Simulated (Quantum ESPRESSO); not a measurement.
## W (Tungsten): heat capacity C_V against temperature, fitted and tested on a withheld row

System: W (Tungsten), 1 W in the cell, space group Im-3m. Cell as run: a = 2.732, b = 2.732, c = 2.732 Å, angles 109.5, 109.5, 109.5°, 1 atoms. From the study “W (Tungsten): phonons and their coupling to the electrons”.

Method: DFT PBEsol, scalar-relativistic, plane waves, PseudoDojo norm-conserving pseudopotentials (Quantum ESPRESSO 7.5). Settings shared by all rows: cutoff 74 Ry, 16×16×16 k-mesh, Marzari-Vanderbilt occupations, smearing width 0.02 Ry, 4×4×4 q-mesh, acoustic sum rule “crystal”, DOS mesh 20×20×20. These are harmonic frequencies at zero temperature: anharmonic shifts and linewidths and thermal expansion are left out. Spin-orbit coupling is left out, which can matter for the heavy elements here.

Harmonic thermodynamic functions per atom, summed over the density of states scaled to three modes an atom; melting is ignored.

The table, with one value held back:

| temperature (K) | heat capacity C_V (J/mol-atom/K) |
| --- | --- |
| 0 | 0.00 |
| 50 | 5.95 |
| 100 | 16.14 |
| 200 | 22.22 |
| 300 | ? |
| 400 | 24.22 |
| 500 | 24.48 |
| 600 | 24.62 |
| 700 | 24.70 |
| 800 | 24.76 |
| 900 | 24.80 |
| 1000 | 24.83 |

What heat capacity C_V should the row at temperature = 300 K hold? Fit a suitable law to the other rows.

**Law.** At high temperature the harmonic heat capacity approaches 3R as C_V = 3R (1 − Θ²/20T² + b/T⁴), a parabola in 1/T², with Θ the second-moment Debye temperature. Only rows above 0.85 × 3R are used. In symbols, C_V = c0 + c1 w + c2 w², w = 10⁴/T², with heat capacity C_V in J/mol-atom/K.

**Fit.** Least squares on 8 rows gives c0 = 24.9448, c1 = -11.8232 and c2 = 3.6953.

| temperature (K) | w | computed | fit | computed − fit |
| --- | --- | --- | --- | --- |
| 200 | 0.25 | 22.22 | 22.220 | 0.000 |
| 400 | 0.0625 | 24.22 | 24.220 | 0.000 |
| 500 | 0.04 | 24.48 | 24.478 | 0.002 |
| 600 | 0.027778 | 24.62 | 24.619 | 0.001 |
| 700 | 0.020408 | 24.70 | 24.705 | -0.005 |
| 800 | 0.015625 | 24.76 | 24.761 | -0.001 |
| 900 | 0.012346 | 24.80 | 24.799 | 0.001 |
| 1000 | 0.01 | 24.83 | 24.827 | 0.003 |

The intercept, 24.94, stands against 3R = 24.94 J/(mol K). From the linear term, Θ = √(−20 × 10⁴ c1 / c0) = 308 K.

**Prediction.** At temperature = 300 K, w = 0.11111, so the law predicts 23.677 J/mol-atom/K. The computed value is 23.68 J/mol-atom/K, within one unit of its last digit of the prediction. The row lies between fitted rows, so this is an interpolation. The miss is of the size of the rounding of the printed values.

Measured cost of this study's runs, whether or not they are used above (PBEsol, W, 1 atom, k-mesh 16×16×16, cutoff 74 Ry, q-mesh 4×4×4), on shared hosts:

| program | run | hardware | wall time |
| --- | --- | --- | --- |
| Quantum ESPRESSO's ph.x | phonons by linear response | 4 MPI ranks of Arm Neoverse V2 | 41 min |
| Quantum ESPRESSO's matdyn.x | phonon density of states, Eliashberg function | 1 thread of Arm Neoverse V2 | 31 s |

Each time is that of one step. Some steps read the files of earlier runs, which need not all be listed here.

[Hosts, paths, dates, database ids (printed as entryN), source tags and the programs' standing remarks are cut or masked in the printed files.]
